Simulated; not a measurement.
# Angle-resolved view of monolayer Nb2CS2, part 4 of 4

Wanted: the bands by layer, the work function or ionisation potential, and valence spectra of monolayer Nb2CS2.

DFT, LDA, plane-wave PAW, default files, scalar-relativistic.

So far, work function, upper face (eV): step 3 (relaxing the atoms) 6.13; step 4 (bands by layer) 5.84.

**6. Before relaxation**

System of this step: Nb2CS2. The cell holds 5 atoms: 2 S, 2 Nb and 1 C. Its edges and angles: a = 3.274 Å, b = 3.274 Å, c = 20.263 Å, α = 90.0°, β = 90.0°, γ = 120.0°. It derives from Nb2CS2. How the cell was made: sheets cut from a layered crystal; 1 sheet. Regions: L1, 1 atom (1 S); L2, 1 atom (1 Nb); L3, 1 atom (1 C); in, 1 atom (1 Nb); rest, 1 atom (1 S). Vacuum lies along c.

The unrelaxed cell shows how much of the result comes from relaxation.

The input, input.yaml:

```yaml
crystal:
  lattice:
    - [3.274, 0.0, 0.0]
    - [-1.637, 2.835367172, 0.0]
    - [0.0, 0.0, 20.2627666666]
  atoms:
    - { symbol: S, position: [0.333333333, 0.666666667, 0.629862984] }
    - { symbol: Nb, position: [0.0, 0.0, 0.551107368] }
    - { symbol: C, position: [0.666666667, 0.333333333, 0.5] }
    - { symbol: Nb, position: [0.333333333, 0.666666667, 0.448892632] }
    - { symbol: S, position: [0.0, 0.0, 0.370137016] }
kpoints:
  mp_grid: { grid: [12, 12, 1] }
scf:
  occupations: { method: fermi_dirac, width: 0.02 }
  n_extra_bands: 8
hamiltonian:
  xc: lda
  pseudopotentials: { kind: paw }
output:
  forces: true
  write_potential: true
  volumetric_format: []
  efg: { contact_densities: true }
  dos:
    projected: true
    de: 0.05
    e_range: [-30, 12]
    method: { smearing: { sigma: 0.12, scheme: gaussian } }
  eigenstates:
    kpoints:
      - [0.33333333, 0.33333333, 0.0]
      - [0.31666667, 0.31666667, 0.0]
      - [0.3, 0.3, 0.0]
      - [0.28333333, 0.28333333, 0.0]
      - [0.26666667, 0.26666667, 0.0]
      - [0.25, 0.25, 0.0]
      # [... 40 more points ...]
      - [0.36666667, 0.26666667, 0.0]
      - [0.35, 0.3, 0.0]
    e_range: [-8.0, 6.0]
    unfold:
      supercell_matrix: [[1, 0, 0], [0, 1, 0], [0, 0, 1]]
      layers:
        axis: 3
        edges: [0.172731, 0.447845, 0.474446, 0.525554, 0.552155, 0.827269]
```

On the command line:

```console
> dft run input.yaml --threads 2 --pin off --max-ram 4096MiB --backend cpu --events-out ev --progress --plain --runs-dir out
```

Numbers of over 12 decimals in the logs are rounded to 6 here.

Log:

```text
[...]
Crystal: 5 atoms, lattice volume = 188.099 Å³
Basis set: ecut = 420 eV, 3763 PW (Γ)
Bands: 29, of which v1, the nominal top of the filled ones, is band 21 counted from 1 (20 counted from 0)
Symmetry: 12 space group operations
[...]
k-points: 19 of 144
[...]
SCF iter   1: F=—  HF=-10871.534472 eV  |F-HF|=—  |Δ(HF+E_count)|=         —  Δρ=5.05e-3  dr2=5.51e-2  ethr=1.77e-3  ⟨swp⟩=9.2  Hψ=3435  notcnv=0
[...]
SCF iter   6: F=-10871.528024 eV  HF=-10871.528024 eV  |F-HF|=8.90e-9  |Δ(HF+E_count)|=   8.83e-8  Δρ=3.19e-6  dr2=2.66e-8  ethr=2.38e-10  ⟨swp⟩=20.3  Hψ=5410  notcnv=0
SCF 1 converged in 6 iterations: F = -10871.528024 eV  dr2 = 2.66e-8
[...]
SCF converged after 6 iterations
Free energy (F): -10871.528024 eV
[...]
Internal energy: -10871.525839 eV  (E = F + TS)
E sigma→0 (E₀):  -10871.526931 eV
Entropy (-TS):   -0.002185 eV (-0.437 meV/atom)
Fermi energy:    1.383819 eV
[...]
--- Forces (eV/Å), atoms counted from 1 ---
  atom   1  S      0.00000000     0.00000000     0.58742939
  atom   2  Nb     0.00000000     0.00000000     3.13007393
  atom   3  C      0.00000000    -0.00000000     0.00000000
  atom   4  Nb    -0.00000000    -0.00000000    -3.13007393
  atom   5  S     -0.00000000    -0.00000000    -0.58742939
  max |Σ_I F_I| component: 1.33e-15 eV/Å
[...]
atom   1  S  V_zz =    -5.994714   η = 0.0000   by run symmetry: allowed
            electrostatic potential = -1627.710183 V   contact ρ = 19607.337154 e/Å³
  atom   2  Nb V_zz =    -3.424721   η = 0.0000   by run symmetry: allowed
            electrostatic potential = -6127.010809 V   contact ρ = 538576.631661 e/Å³
  atom   3  C  V_zz =    +0.243291   η = 0.0000   by run symmetry: allowed
            electrostatic potential = -408.796516 V   contact ρ = 853.148115 e/Å³
  atom   4  Nb V_zz =    -3.424721   η = 0.0000   by run symmetry: allowed
            electrostatic potential = -6127.010809 V   contact ρ = 538576.631661 e/Å³
  atom   5  S  V_zz =    -5.994714   η = 0.0000   by run symmetry: allowed
            electrostatic potential = -1627.710183 V   contact ρ = 19607.337154 e/Å³
--- Band table (eV; the first three rows and the last of 19) ---
  k-point 0: bands = [... 17 lower, -0.1775, 0.1671, 0.1671, 1.5898, 1.5898, 2.1557, 3.6827, 3.6827, ... 4 higher]
  k-point 1: bands = [... 17 lower, -0.3107, -0.0673, 0.2007, 1.1850, 1.7137, 2.3650, 3.6920, 3.8389, ... 4 higher]
  k-point 2: bands = [... 17 lower, -0.5919, -0.1154, 0.1274, 0.5089, 1.8329, 2.6253, 3.8025, 4.1840, ... 4 higher]
  k-point 18: bands = [... 17 lower, -1.7474, -1.5575, -1.5575, 1.9704, 1.9704, 2.1651, 4.5361, 4.5361, ... 4 higher]
```

It took 10 s on 2 threads of Arm Neoverse V1, shared host; peak memory 0.52 GiB; 20 s of CPU time.

Numbers from this step:

| Item | Value |
| --- | --- |
| free energy | -10871.5280 eV |
| energy at zero smearing | -10871.5269 eV |
| smearing term TS | 0.002185 eV |
| Fermi energy | 1.384 eV |
| symmetry operations | 12 |
| share of occupied states in no projected shell | 0.008 of the occupied states in the window |
| DOS at the Fermi level | 1.453 states/eV/cell |
| work function, upper face | 6.161 eV |
| work function, lower face | 6.161 eV |

A(k,E), total over k along the path and E. Zero: Fermi level.

Ten even steps from '_' (0.0 eV⁻¹) to '@' (7.1 eV⁻¹), each cell a mean:
```
::::::::::--____....__________....__..::__________..::::::::
....____....--::..--==========--::--::..::::::::--::........
----==------==****==::..__..::====--==++========------------
______..::::..__..--==++**++==--::..______..::::..__________
____....____..::______________________::::::::::::::::______
__..____________..::..______..::::::....::::..____..::==::__
++::________________..::::::......::::..________________::++
..::----::..____..::::======::....______________________....
______..::::====::::::______::..____________________....____
________________..::....::....::::..____..........::..______
__________..::------==++++++++====++**==----::..____________
______::----::::====--======--====--::::--==++++++==::______
..----------==--::----..__..----::..::::..______..::====--..
@@##++==--..__......__..::..__......____::..________..--**@@
__::::::..__..::..______________..::::__..--==++++**++--::__
__..::----==--..__________________..::====::::....::====::__
++==::--====::::..______________..::============--..____--++
--------::::----::----======------::..__________....::::----
______________..--::__________..::::::::..__________..::____
__________________..::::....::..__________..::....::..______
____________________________________________________________
____________________________________________________________
```
Columns: k along the path (Å⁻¹) from 0 to 3.03; rows upwards: E (eV) from -7.7 to 4.22.

Peaks of A(k,E) at the labelled points: for each region the eleven nearest the zero at most, each over 6 % of that point's highest, and the highest may be left out; weight and spread sum the levels within three half widths or 0.3 eV, so near peaks share levels. Peaks of the spectral function, the first 40 of 82 rows:

```tsv
point	weight on	E (eV)	A (1/eV)	weight near the peak	rms spread of levels (eV)
K	total	-5.06	8.51	3	0.125
K	total	-4.78	6.304	4	0.162
K	total	-3.14	12.99	5	0.095
K	total	-2.94	9.713	5	0.095
K	total	0.58	8.472	3	0.092
K	total	0.78	5.166	3	0.092
K	total	3.16	7.965	2	0
K	total	3.86	4.073	1	0
K	top	-5.06	1.716	0.804	0.132
K	top	-4.78	2.498	1.199	0.151
K	top	-3.12	4.234	1.782	0.096
K	top	-2.94	3.862	1.782	0.096
K	top	0.58	2.041	0.77	0.095
K	top	0.78	1.46	0.77	0.095
K	top	3.16	2.145	0.538	0
K	top	3.86	1.414	0.35	0
K	middle	-5.06	3.748	0.986	0.059
K	middle	-3.14	2.282	0.684	0.076
K	middle	0.58	2.106	0.69	0.086
K	middle	0.76	1.036	0.69	0.086
K	middle	3.16	1.059	0.266	0
K	middle	3.86	0.486	0.119	0
Γ	total	-6.58	3.996	1	0
Γ	total	-5.38	7.871	2	0
Γ	total	-2.98	4.064	1	0
Γ	total	-1.84	8.315	3	0.136
Γ	total	-1.56	4.996	3	0.136
Γ	total	-1.22	8.33	2	0
Γ	total	0.2	8.063	2	0
Γ	total	0.78	4.158	1	0
Γ	total	2.3	9.15	3	0.061
Γ	total	3.44	8.035	2	0
Γ	top	-6.58	0.948	0.238	0
Γ	top	-5.38	1.089	0.275	0
Γ	top	-2.98	1.809	0.448	0
Γ	top	-1.84	3.055	1.134	0.138
Γ	top	-1.56	1.912	1.134	0.138
Γ	top	-1.22	2.174	0.51	0
Γ	top	0.2	3.407	0.85	0
Γ	top	0.78	1.159	0.273	0
```

The DOS has structure finer than the step of the table below, so its rows give means over 0.5 eV, whole bins alone (the curve runs from -15.4 to 4.88 eV). Peaks (eV: height): total -4.42: 5.25, -2.12: 5.34, 2.88: 8.14, 3.08: 7.74; S 3p -4.42: 1.94, -2.52: 2.96, -2.12: 3.15, -1.73: 2.99; Nb 4d 1.48: 2.02, 2.08: 2.74, 2.88: 5.88, 3.08: 5.93; C 2p -5.53: 1.25, -4.83: 1.30, -3.62: 0.853, 2.77: 0.441; S 3s -12.03: 3.39, -10.82: 0.566.

* holds the states left over by the projection beside any projected weight of its own. Table of DOS by E, zero at the Fermi level; means over each step; 7 of 8 lines; values in states/eV/cell:

```tsv
E (eV)	total	S 3p	Nb 4d	C 2p	S 3s	C 2s	Nb 5s
-14.5	0	0	0	0	0	0	0
-14.0	0.0142	9.3e-5	1.4e-5	3.8e-6	0.00682	6.5e-4	0.00662
-13.5	0.412	0.00468	0.00219	7.3e-4	0.212	0.0171	0.172
-13.0	1.25	0.0222	0.0406	0.0124	0.819	0.0184	0.316
-12.5	2.89	0.0599	0.399	0.0151	2.05	0.0456	0.288
-12.0	3.36	0.0454	0.579	0.00803	2.56	0.0337	0.101
-11.5	0.0811	7.9e-4	0.0141	8.3e-5	0.0615	0.00238	0.00114
-11.0	2.92	0.0152	0.747	0.00193	0.288	1.47	0.266
-10.5	1.08	0.00563	0.239	6.2e-4	0.178	0.552	0.0489
-10.0	3.2e-4	0	5.1e-5	0	8.1e-5	1.7e-4	6.0e-6
-9.5	0	0	0	0	0	0	0
-9.0	0	0	0	0	0	0	0
-8.5	0	0	0	0	0	0	0
-8.0	0	0	0	0	0	0	0
-7.5	0	0	0	0	0	0	0
-7.0	0.00817	0.00165	0.00336	0.00192	1.6e-4	0	9.8e-4
-6.5	0.752	0.142	0.311	0.184	0.0223	0.00129	0.0806
-6.0	1.62	0.267	0.644	0.458	0.0746	0.00305	0.145
-5.5	2.66	0.406	1.05	0.869	0.105	0.00125	0.179
-5.0	3.81	1.000	1.55	1.02	0.0430	0.00326	0.132
-4.5	4.44	1.53	1.65	0.969	0.0557	0.0179	0.0911
-4.0	3.77	1.41	1.45	0.678	0.0452	0.0230	0.0383
-3.5	3.07	1.09	1.16	0.643	0.0588	0.00945	0.0236
-3.0	3.09	1.60	1.02	0.309	0.0568	0.0243	0.0227
-2.5	4.65	2.62	1.52	0.265	0.0838	0.0356	0.0350
-2.0	4.75	2.82	1.38	0.244	0.129	0.0462	0.0328
-1.5	3.15	1.91	0.867	0.186	0.0616	0.0299	0.0251
-1.0	2.11	1.23	0.596	0.199	0.0143	0.00486	0.0132
-0.5	1.47	0.641	0.645	0.132	0.00936	0.00429	0.00990
0.0	1.41	0.586	0.656	0.121	0.00536	0.00225	0.00713
0.5	1.57	0.548	0.887	0.0904	0.00269	0.00274	0.00552
1.0	1.41	0.323	0.985	0.0600	0.00356	0.00330	0.00312
1.5	1.92	0.350	1.40	0.112	0.00719	0.00185	0.0129
2.0	2.23	0.265	1.69	0.191	0.0129	9.4e-4	0.0303
2.5	2.18	0.270	1.61	0.143	0.0311	0.0130	0.0144
3.0	7.15	1.17	5.27	0.303	0.0676	0.0207	0.0766
3.5	2.85	0.559	1.83	0.269	0.0491	0.00432	0.0400
4.0	2.41	0.432	1.57	0.220	0.0397	0.00142	0.0171
4.5	1.60	0.261	1.04	0.154	0.0221	0.00243	0.0225
```

This run's widths, added to any smearing of the DOS itself: Gaussian 0.6 eV, Lorentzian 0.05 eV plus 0.03 an eV of depth. Intensity against binding energy, zero at the Fermi level; values in % of the maximum within 13 eV:

```tsv
binding energy (eV)	40.8 eV	250 eV	1486.7 eV	8047.8 eV
-1	0.769	0.766	0.682	0.238
0	16.4	15.0	13.3	3.29
1	40.1	45.8	36.3	9.39
2	78.8	96.2	78.0	22.7
3	67.2	69.2	57.7	16.0
4	89.5	72.8	64.0	17.4
5	90.4	62.2	57.4	17.4
6	44.4	28.3	28.8	12.1
7	5.79	4.09	4.20	1.91
8	1.63	1.44	1.64	1.03
9	1.72	1.77	2.17	1.61
10	6.64	6.98	7.99	5.70
11	37.6	38.2	41.9	28.4
12	32.7	52.4	89.7	88.5
13	13.8	25.7	46.2	50.2
14	2.27	4.07	7.18	7.93
15	0.772	1.18	1.95	1.97
```

From the Fermi level. Table of planar mean, electrostatic potential by z:

z (Å), planar mean, electrostatic potential (eV) and a bar from the least value:
```
      0.0        6.2 ##############################
      0.5        6.2 ##############################
      1.0        6.2 ##############################
      1.5        6.2 ##############################
      2.0        6.2 ##############################
      2.5        6.2 ##############################
      3.0        6.2 ##############################
      3.5        6.2 ##############################
      4.0        6.2 ##############################
      4.5        6.2 ##############################
      5.0        6.1 ##############################
      5.5        6.1 ##############################
      6.0        5.7 #############################
      6.5        4.0 ###########################
      7.0       -2.8 ###################
      7.5       -6.9 ##############
      8.0       -6.2 ###############
      8.5       -9.3 ###########
      9.0      -18.0 
      9.5      -15.0 ####
     10.0      -11.9 ########
     10.5      -12.6 #######
     11.0      -17.7 
     11.5      -14.7 ####
     12.0       -5.9 ###############
     12.5       -7.1 ##############
     13.0       -5.8 ###############
     13.5        1.3 ########################
     14.0        5.2 #############################
     14.5        6.0 ##############################
     15.0        6.1 ##############################
     15.5        6.2 ##############################
     16.0        6.2 ##############################
     16.5        6.2 ##############################
     17.0        6.2 ##############################
     17.5        6.2 ##############################
     18.0        6.2 ##############################
     18.5        6.2 ##############################
     19.0        6.2 ##############################
     19.5        6.2 ##############################
     20.0        6.2 ##############################
```

Spectra as before, but with a recipe of its own (widths, and in some runs the light), which changes peak heights and what is resolved: Gaussian 0.6 eV, Lorentzian 0.05 eV plus 0.03 times the binding energy, unpolarised light, analyser at 54.7°, emission 0° from the normal, Fermi edge at 300 K; some photon energies differ too.

Levels are drawn here with a half width of 0.08 eV, so heights of A(k,E) don't compare between steps with other widths.

The two runs compared:

```tsv
quantity	this run	base run	difference
work function, upper face (eV)	6.1607	5.8367	0.324
work function, lower face (eV)	6.1607	5.8367	0.324
DOS at the Fermi level (states/eV/cell)	1.4529	2.2993	-0.846
```

One result that differs is the work function, upper face, 6.16 eV against 5.84 eV.

**7. What came out**

```json
{"work function": "5.84 eV"}
```

In words: The Fermi level of monolayer Nb2CS2 lies 5.84 eV below the vacuum. At 1486.7 eV the valence spectrum has its highest listed peaks within 13 eV at 0.6 eV (Nb 4d), 2.3 eV (Nb 4d), 4.5 eV (Nb 4d), 10.9 eV (mixed, Nb 4d leading) and 12.4 eV (S 3s). The shell named is the one with most of the intensity, cross sections included, not always the one with most states there. In the main run, from 1486.7 eV towards hard X-rays the S 3s share grows by 23 points, as its cross section falls more slowly with photon energy than those of the shells it gains on. With the starting positions, the work function moves from 5.84 to 6.16 eV. The run has no spin polarisation and ends without a clear gap; magnetic or distorted states weren't searched for. The in-plane lattice is the parent's, not this functional's own. Small or evenly spaced maxima in the DOS and spectra can be ripples of the k-mesh.

[Logs are printed without paths, hosts, clocks, repeated set-up lines and the standing remarks that a program may print on its own settings, such as how far it seeks lower states.]

[Hosts, paths, dates, database ids (printed as entryN), source tags and the programs' standing remarks are cut or masked in the printed files.]

[Maps of the electrostatic potential energy from the program leave out the sawtooth potential of an applied field or a dipole correction, so their vacuum need not be flat; work functions include it.]
